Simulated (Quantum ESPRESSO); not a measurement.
**BaS (Fm-3m): functionals and potentials for phonons**

Aim: how far do the phonons of BaS (Fm-3m) hang on the functional and the potentials?

Calculated with Quantum ESPRESSO 7.5; DFT LDA, scalar-relativistic, plane waves, PseudoDojo norm-conserving pseudopotentials.

This is a report of a sequence of runs, with most program output left out.

## Step 1: Starting point

The structure is cubic, space group Fm-3m (No. 225). The conventional cell has a = 6.388 Å, b = 6.388 Å, c = 6.388 Å, α = 90.00°, β = 90.00°, γ = 90.00°. Ba has 6 S at 3.19 Å nearest. Nearest to S lie 6 Ba at 3.19 Å. Farther neighbours and most contacts between anions are not listed.

Structure file:

```cif
data_structure
_symmetry_space_group_name_H-M 'P 1'
_symmetry_Int_Tables_number 1
_cell_length_a 4.5166
_cell_length_b 4.5166
_cell_length_c 4.5166
_cell_angle_alpha 60.000
_cell_angle_beta 60.000
_cell_angle_gamma 60.000
_cell_volume 65.15
loop_
_atom_site_label
_atom_site_type_symbol
_atom_site_fract_x
_atom_site_fract_y
_atom_site_fract_z
_atom_site_occupancy
Ba1 Ba 0.00000 0.00000 0.00000 1
S2 S 0.50000 0.50000 0.50000 1
```

## Step 2: A probe with smearing

Before anything dear is run, a loose run with smearing shows whether this is a metal and how far the cell is from rest.

Input file probe.in:

```
&control
   calculation = 'scf'
   prefix = 'x'
   outdir = './tmp'
   pseudo_dir = './pseudo'
   tprnfor = .true.
   tstress = .true.
   verbosity = 'high'
/
&system
   ibrav = 0
   nat = 2
   ntyp = 2
   ecutwfc = 57.0
   occupations = 'smearing'
   smearing = 'gaussian'
   degauss = 0.01
/
&electrons
   conv_thr = 1.0d-07
   mixing_beta = 0.7
   electron_maxstep = 100
/
ATOMIC_SPECIES
 Ba    137.3270  Ba.upf
 S      32.0600  S.upf
CELL_PARAMETERS angstrom
     0.000000000    3.193750000    3.193750000
     3.193750000    0.000000000    3.193750000
     3.193750000    3.193750000    0.000000000
ATOMIC_POSITIONS crystal
 Ba     0.000000000   0.000000000   0.000000000
 S      0.500000000   0.500000000   0.500000000
K_POINTS automatic
 6 6 6 0 0 0
```

Started as:

```bash
$ OMP_NUM_THREADS=1 mpirun -n 4 pw.x -nk 4 -in probe.in > probe.out
```

Run time: 4.9 s. Hardware: 4 MPI ranks of Intel Xeon at 2.70GHz, shared host.

Read from the output:

| Item | Value |
| --- | --- |
| volume per atom | 32.58 Å³ |
| pressure | -2.191 GPa |
| gap on the k-mesh | 1.948 eV |

A gap of 1.9 eV opens on this mesh, so the crystal is taken as an insulator; the start stands at -2.2 GPa.

## Step 3: Relaxation

The relaxation runs at a cutoff a fifth above that of the response, since stress converges more slowly with the basis than frequencies do. Forces and stress are brought to rest with tight thresholds.

Input file relax.in:

```
&control
   calculation = 'vc-relax'
   prefix = 'x'
   outdir = './tmp'
   pseudo_dir = './pseudo'
   tprnfor = .true.
   tstress = .true.
   forc_conv_thr = 2.0d-05
   etot_conv_thr = 1.0d-07
   nstep = 40
/
&system
   ibrav = 0
   nat = 2
   ntyp = 2
   ecutwfc = 68
   occupations = 'fixed'
   nbnd = 10
/
&electrons
   conv_thr = 1.0d-11
   mixing_beta = 0.7
   electron_maxstep = 100
/
&ions
/
&cell
   press_conv_thr = 0.2
/
ATOMIC_SPECIES
 Ba    137.3270  Ba.upf
 S      32.0600  S.upf
CELL_PARAMETERS angstrom
     0.000000000    3.193750000    3.193750000
     3.193750000    0.000000000    3.193750000
     3.193750000    3.193750000    0.000000000
ATOMIC_POSITIONS crystal
 Ba     0.000000000   0.000000000   0.000000000
 S      0.500000000   0.500000000   0.500000000
K_POINTS automatic
 6 6 6 0 0 0
```

Started as:

```bash
$ OMP_NUM_THREADS=1 mpirun -n 4 pw.x -nk 4 -in relax.in > relax.out
```

Elapsed: 24 s, on 4 MPI ranks; 95 s of CPU time.

The steps of the relaxation:

```tsv
step	energy less that of the first step (eV)	largest force (eV/Å)	pressure (GPa)	volume (Å³)
1	0.0000	0.0000	-2.19	65.15
2	-0.0089	0.0000	-1.73	64.43
3	-0.0180	0.0000	-0.98	63.35
4	-0.0220	0.0000	0.07	61.98
5	-0.0220	0.0000	0.00	62.08
6	-0.0220	0.0000	0.00	62.07
7	-0.0220	0.0000	0.00	62.07
```

```tsv
conventional cell, symmetrised	before	after	change
a (Å)	6.388	6.285	-1.6 %
b (Å)	6.388	6.285	-1.6 %
c (Å)	6.388	6.285	-1.6 %
volume (Å³/atom)	32.58	31.04	-4.7 %
```

The relaxed structure:

```cif
data_structure
_symmetry_space_group_name_H-M 'P 1'
_symmetry_Int_Tables_number 1
_cell_length_a 4.4444
_cell_length_b 4.4444
_cell_length_c 4.4444
_cell_angle_alpha 60.000
_cell_angle_beta 60.000
_cell_angle_gamma 60.000
_cell_volume 62.07
loop_
_atom_site_label
_atom_site_type_symbol
_atom_site_fract_x
_atom_site_fract_y
_atom_site_fract_z
_atom_site_occupancy
Ba1 Ba 0.00000 0.00000 0.00000 1
S2 S 0.50000 0.50000 0.50000 1
```

The last row of the table of steps is pw.x's closing run on a basis chosen anew for the final cell, so its energy can jump.

Read from the output:

```
volume per atom   : 31.04 Å³
pressure          : -0.002 GPa
gap on the k-mesh : 1.861 eV
```

The volume changes by -4.7 % from the cell with which this run began.

## Step 4: Ground state

The response is built on this ground state, so it is converged far tighter than an energy would need. With a gap, occupations are fixed, which also allows the response to an electric field.

Input file scf.in:

```
&control
   calculation = 'scf'
   prefix = 'x'
   outdir = './tmp'
   pseudo_dir = './pseudo'
   tprnfor = .true.
   tstress = .true.
/
&system
   ibrav = 0
   nat = 2
   ntyp = 2
   ecutwfc = 57.0
   occupations = 'fixed'
   nbnd = 10
/
&electrons
   conv_thr = 1.0d-12
   mixing_beta = 0.7
   electron_maxstep = 100
/
ATOMIC_SPECIES
 Ba    137.3270  Ba.upf
 S      32.0600  S.upf
CELL_PARAMETERS angstrom
     0.000000000    3.142634819    3.142634819
     3.142634819    0.000000000    3.142634819
     3.142634819    3.142634819    0.000000000
ATOMIC_POSITIONS crystal
 Ba     0.000000000   0.000000000   0.000000000
 S      0.500000000   0.500000000   0.500000000
K_POINTS automatic
 6 6 6 0 0 0
```

Started as:

```bash
$ OMP_NUM_THREADS=1 mpirun -n 4 pw.x -nk 4 -in scf.in > scf.out
```

Wall time 5.4 s (4 MPI ranks); 19 s of CPU time.

Numbers from this step:

```yaml
pressure: -0.004 GPa
```

The cell stands at -0.004 GPa, close enough for phonons.

## Step 5: Linear response at Γ

At q = 0 one unit cell holds all displacements; symmetry groups them into irreducible representations that are solved one by one. The response to a field gives ε∞ and the Born charges, which polar modes need.

Input file ph.in:

```
phonons
&inputph
   prefix = 'x'
   outdir = './tmp'
   fildyn = 'g.dyn'
   tr2_ph = 1.0d-18
   epsil = .true.
/
0.000000000000 0.000000000000 0.000000000000
```

Started as:

```bash
$ OMP_NUM_THREADS=1 mpirun -n 4 ph.x -nk 4 -in ph.in > ph.out
```

Wall time 63 s (4 MPI ranks); 4.2 min of CPU time.

Read from the output:

```yaml
miss_of_the_charge_sum_rule: 0.01404 e
largest_acoustic_frequency_at_the_zone_centre_before_the_sum_rule: 0.24 cm⁻¹
highest_optical_zone_centre_mode_no_lo_to_term: 152.4 cm⁻¹
lowest_optical_zone_centre_mode: 152.4 cm⁻¹
mean_high_frequency_dielectric_constant: 5.260
largest_born_charge_in_size_third_of_the_trace: 2.659 e
```

Born charge (rows field, columns displacement), before the sum rule (e), principal values of the symmetric part by kind of site:

```tsv
atom	atoms with these values	low	middle	high	mean
Ba1	1	2.65	2.65	2.65	2.65
S2	1	-2.66	-2.66	-2.66	-2.66
```

In full for S2:

```
-2.66  0.00  0.00
 0.00 -2.66  0.00
 0.00  0.00 -2.66
```

High-frequency dielectric tensor:

```
5.26 0.00 0.00
0.00 5.26 0.00
0.00 0.00 5.26
```

The acoustic modes at Γ come out as far as 0.2 cm⁻¹ from zero, where they should vanish, a small numerical error; the Born charges miss their sum rule by 0.014 e, which is good.

## Step 6: Zone-centre analysis

A rigid shift of the crystal must cost nothing, but grids and finite bases break this; the acoustic sum rule is imposed before the matrix is diagonalised again. With Born charges the intensities follow, and the static dielectric tensor.

Input file dynmat.in:

```
&input
   fildyn = 'g.dyn'
   asr = 'simple'
   fileig = 'dynmat.eig'
   lperm = .true.
/
```

Started as:

```bash
$ dynmat.x -in dynmat.in > dynmat.out
```

Wall time 0.68 s (1 thread).

This step gave:

- mean static dielectric constant: 14.50

Unit eigenvectors of the mass-weighted matrix after the sum rule; no LO-TO term. The modes at Γ (shares of kinetic energy by element, %):

```tsv
mode	frequency (cm⁻¹)	symmetry	Ba %	S %
1	0.0	acoustic	81	19
2	0.0	acoustic	81	19
3	0.0	acoustic	81	19
4	152.4	T1u	19	81
5	152.4	T1u	19	81
6	152.4	T1u	19	81
```

Displacements in mode 5 (152.4 cm⁻¹), the largest set to 1:
```
Ba1  0.00  0.00 -0.23
S2   0.00  0.00  1.00
```

Degenerate modes summed, no LO-TO term. Infrared lines, with heights relative to the strongest:

```tsv
position (cm⁻¹)	lines merged	label	IR intensity, relative
152	3	T1u	100
```

Static dielectric tensor (ions relaxed, fixed cell):

```
14.50  0.00  0.00
 0.00 14.50  0.00
 0.00  0.00 14.50
```

The rule moves no optical mode by more than 0.1 cm⁻¹.

## Step 7: The LO-TO splitting (1 0 0)

A longitudinal polar mode sets up a macroscopic field that stiffens it; the term hangs on the direction from which q goes to zero.

Input file dynmat.in:

```
&input
   fildyn = 'g.dyn'
   asr = 'simple'
   fileig = 'dynmat.eig'
   q(1) = 1.0
   q(2) = 0.0
   q(3) = 0.0
/
```

Started as:

```bash
$ dynmat.x -in dynmat.in > dynmat.out
```

Elapsed: 0.66 s, on 1 thread.

This step gave:

```
highest mode moved by the LO-TO term : 253.0 cm⁻¹
```

Zone-centre frequencies as printed; negative means imaginary. Modes:

```tsv
mode	frequency (cm⁻¹)
1	0
2	0
3	0
4	152.4
5	152.4
6	253
```

The field moves one mode, from 152 to 253 cm⁻¹; the others stay.

## Step 8: Relaxing the cell and atoms, PBE, PseudoDojo NC

Each level has its own equilibrium cell, and frequencies belong to that cell.

The potential files change with the level, under the same file names as before.

This step: DFT PBE, scalar-relativistic, plane waves, PseudoDojo norm-conserving pseudopotentials (Quantum ESPRESSO 7.5).

relax.in: that of step 3 with these lines changed.

```diff
@@ -33,5 +33,5 @@
 CELL_PARAMETERS angstrom
-     0.000000000    3.193750000    3.193750000
-     3.193750000    0.000000000    3.193750000
-     3.193750000    3.193750000    0.000000000
+     0.000000000    3.142634819    3.142634819
+     3.142634819    0.000000000    3.142634819
+     3.142634819    3.142634819    0.000000000
 ATOMIC_POSITIONS crystal
```

Started as:

```bash
$ OMP_NUM_THREADS=1 mpirun -n 4 pw.x -nk 4 -in relax.in > relax.out
```

Wall time 28 s (4 MPI ranks); 1.9 min of CPU time.

Step by step:

```tsv
step	energy less that of the first step (eV)	largest force (eV/Å)	pressure (GPa)	volume (Å³)
1	0.0000	0.0000	3.61	62.07
2	-0.0223	0.0000	2.61	63.22
3	-0.0390	0.0000	1.59	64.51
4	-0.0499	0.0000	0.24	66.46
5	-0.0502	0.0000	0.01	66.81
6	-0.0502	0.0000	0.00	66.83
7	-0.0502	0.0000	0.00	66.83
```

```tsv
conventional cell, symmetrised	before	after	change
a (Å)	6.285	6.442	+2.5 %
b (Å)	6.285	6.442	+2.5 %
c (Å)	6.285	6.442	+2.5 %
volume (Å³/atom)	31.04	33.42	+7.7 %
```

The relaxed structure:

```
CELL_PARAMETERS angstrom
0.00000 3.22098 3.22098
3.22098 0.00000 3.22098
3.22098 3.22098 0.00000
ATOMIC_POSITIONS crystal
Ba 0.00000 0.00000 0.00000
S 0.50000 0.50000 0.50000
```

This step gave:

```yaml
volume_per_atom: 33.42 Å³
pressure: 0 GPa
gap_on_the_k_mesh: 2.185 eV
```

The volume changes by +7.7 % from the cell with which this run began.

## Step 9: Self-consistent run for the response, PBE, PseudoDojo NC

scf.in: that of step 4 with these lines changed.

```diff
@@ -25,5 +25,5 @@
 CELL_PARAMETERS angstrom
-     0.000000000    3.142634819    3.142634819
-     3.142634819    0.000000000    3.142634819
-     3.142634819    3.142634819    0.000000000
+     0.000000000    3.220982345    3.220982345
+     3.220982345    0.000000000    3.220982345
+     3.220982345    3.220982345    0.000000000
 ATOMIC_POSITIONS crystal
```

Started as:

```bash
$ OMP_NUM_THREADS=1 mpirun -n 4 pw.x -nk 4 -in scf.in > scf.out
```

Wall time 6.1 s (4 MPI ranks); 23 s of CPU time.

Numbers from this step:

| Property | Result |
| --- | --- |
| pressure | -0.002 GPa |

## Step 10: Linear response at Γ, PBE, PseudoDojo NC

It starts from a fresh copy of the ground state of step 9.

ph.in is that of step 5.

Started as:

```bash
$ OMP_NUM_THREADS=1 mpirun -n 4 ph.x -nk 4 -in ph.in > ph.out
```

Elapsed: 73 s, on 4 MPI ranks; 4.9 min of CPU time.

Read from the output:

```
miss of the charge sum rule                                       : 0.008260 e
largest acoustic frequency at the zone centre before the sum rule : -1.13 cm⁻¹
highest optical zone-centre mode (no LO-TO term)                  : 136.2 cm⁻¹
lowest optical zone-centre mode                                   : 136.2 cm⁻¹
mean high-frequency dielectric constant                           : 4.817
largest Born charge in size (third of the trace)                  : 2.615 e
```

Born charge (rows field, columns displacement), before the sum rule (e), principal values of the symmetric part by kind of site:

```tsv
atom	atoms with these values	low	middle	high	mean
Ba1	1	2.61	2.61	2.61	2.61
S2	1	-2.62	-2.62	-2.62	-2.62
```

In full for S2:

```
-2.62  0.00  0.00
 0.00 -2.62  0.00
 0.00  0.00 -2.62
```

The acoustic modes at Γ come out as far as 1.1 cm⁻¹ from zero, where they should vanish, a small numerical error; the Born charges miss their sum rule by 0.0083 e, which is good.

## Step 11: Zone-centre analysis, PBE, PseudoDojo NC

Input file dynmat.in:

```
&input
   fildyn = 'g.dyn'
   asr = 'simple'
   fileig = 'dynmat.eig'
   lperm = .true.
/
```

Started as:

```bash
$ dynmat.x -in dynmat.in > dynmat.out
```

Wall time 0.67 s (1 thread).

Numbers from this step:

```yaml
mean_static_dielectric_constant: 15.23
```

Unit eigenvectors of the mass-weighted matrix after the sum rule; no LO-TO term. The modes at Γ (shares of kinetic energy by element, %):

```tsv
mode	frequency (cm⁻¹)	symmetry	Ba %	S %
1	0.0	acoustic	81	19
2	0.0	acoustic	81	19
3	0.0	acoustic	81	19
4	136.2	T1u	19	81
5	136.2	T1u	19	81
6	136.2	T1u	19	81
```

With PBE and PseudoDojo NC the highest optical mode lies at 136 cm⁻¹, -10.6 % from the first level, in a cell 7.7 % larger.

## Step 12: A frozen mode, PBE, PseudoDojo NC

The atoms are moved along one mode, by 0.015 Å at most in any Cartesian component, and the restoring forces give its frequency without the response code: a check of the response kernel of this functional.

Input file frozen.in:

```
&control
   calculation = 'scf'
   prefix = 'x'
   outdir = './tmp'
   pseudo_dir = './pseudo'
   tprnfor = .true.
/
&system
   ibrav = 0
   nat = 2
   ntyp = 2
   ecutwfc = 57.0
   occupations = 'fixed'
   nbnd = 10
/
&electrons
   conv_thr = 1.0d-11
   mixing_beta = 0.7
   electron_maxstep = 100
/
ATOMIC_SPECIES
 Ba    137.3270  Ba.upf
 S      32.0600  S.upf
CELL_PARAMETERS angstrom
     0.000000000    3.220982345    3.220982345
     3.220982345    0.000000000    3.220982345
     3.220982345    3.220982345    0.000000000
ATOMIC_POSITIONS crystal
 Ba     0.000280537  -0.000280537  -0.000806630
 S      0.498797980   0.501202020   0.503454945
K_POINTS automatic
 6 6 6 0 0 0
```

Started as:

```bash
$ OMP_NUM_THREADS=1 mpirun -n 4 pw.x -nk 4 -in frozen.in > frozen.out
```

Wall time 16 s (4 MPI ranks); 64 s of CPU time.

Numbers from this step:

| Property | Result |
| --- | --- |
| gap on the k-mesh | 2.186 eV |
| frequency from the forces | 136.3 cm⁻¹ |
| frequency from linear response | 136.2 cm⁻¹ |

The forces give 136.3 cm⁻¹ against 136.2 cm⁻¹ from linear response after the sum rule.

## Step 13: Modes along a direction of q (0 0 1)

Input file dynmat.in:

```
&input
   fildyn = 'g.dyn'
   asr = 'simple'
   fileig = 'dynmat.eig'
   q(1) = 0.0
   q(2) = 0.0
   q(3) = 1.0
/
```

Started as:

```bash
$ dynmat.x -in dynmat.in > dynmat.out
```

Elapsed: 0.67 s, on 1 thread.

This step gave:

```yaml
highest_mode_moved_by_the_lo_to_term: 242.2 cm⁻¹
```

Zone-centre frequencies as printed; negative means imaginary. Modes:

```tsv
mode	frequency (cm⁻¹)
1	0
2	0
3	0
4	136.2
5	136.2
6	242.2
```

The field moves one mode, from 136 to 242 cm⁻¹; the others stay.

## Step 14: Relaxation, PBEsol, PseudoDojo NC

The potential files change with the level, under the same file names as before.

This step: DFT PBEsol, scalar-relativistic, plane waves, PseudoDojo norm-conserving pseudopotentials (Quantum ESPRESSO 7.5).

relax.in is that of step 8.

Started as:

```bash
$ OMP_NUM_THREADS=1 mpirun -n 4 pw.x -nk 4 -in relax.in > relax.out
```

Run time: 26 s. Hardware: 4 MPI ranks.

Step by step:

```tsv
step	energy less that of the first step (eV)	largest force (eV/Å)	pressure (GPa)	volume (Å³)
1	0.0000	0.0000	1.42	62.07
2	-0.0035	0.0000	1.05	62.53
3	-0.0061	0.0000	0.65	63.02
4	-0.0078	0.0000	0.08	63.78
5	-0.0078	0.0000	0.00	63.89
6	-0.0078	0.0000	0.00	63.89
7	-0.0078	0.0000	0.00	63.89
```

```tsv
conventional cell, symmetrised	before	after	change
a (Å)	6.285	6.346	+1.0 %
b (Å)	6.285	6.346	+1.0 %
c (Å)	6.285	6.346	+1.0 %
volume (Å³/atom)	31.04	31.94	+2.9 %
```

The relaxed structure:

```cif
data_structure
_symmetry_space_group_name_H-M 'P 1'
_symmetry_Int_Tables_number 1
_cell_length_a 4.4872
_cell_length_b 4.4872
_cell_length_c 4.4872
_cell_angle_alpha 60.000
_cell_angle_beta 60.000
_cell_angle_gamma 60.000
_cell_volume 63.89
loop_
_atom_site_label
_atom_site_type_symbol
_atom_site_fract_x
_atom_site_fract_y
_atom_site_fract_z
_atom_site_occupancy
Ba1 Ba 0.00000 0.00000 0.00000 1
S2 S 0.50000 0.50000 0.50000 1
```

Numbers from this step:

| Item | Value |
| --- | --- |
| volume per atom | 31.94 Å³ |
| pressure | 0.001 GPa |
| gap on the k-mesh | 1.987 eV |

The volume changes by +2.9 % from the cell with which this run began.

[end of part 1 of 2]

[Host names and launcher messages were left out of these logs when they were recorded.]

[Logs are printed without paths, hosts, clocks, repeated set-up lines and the standing remarks that a program may print on its own settings, such as how far it seeks lower states.]

[Hosts, paths, dates, database ids (printed as entryN), source tags and the programs' standing remarks are cut or masked in the printed files.]
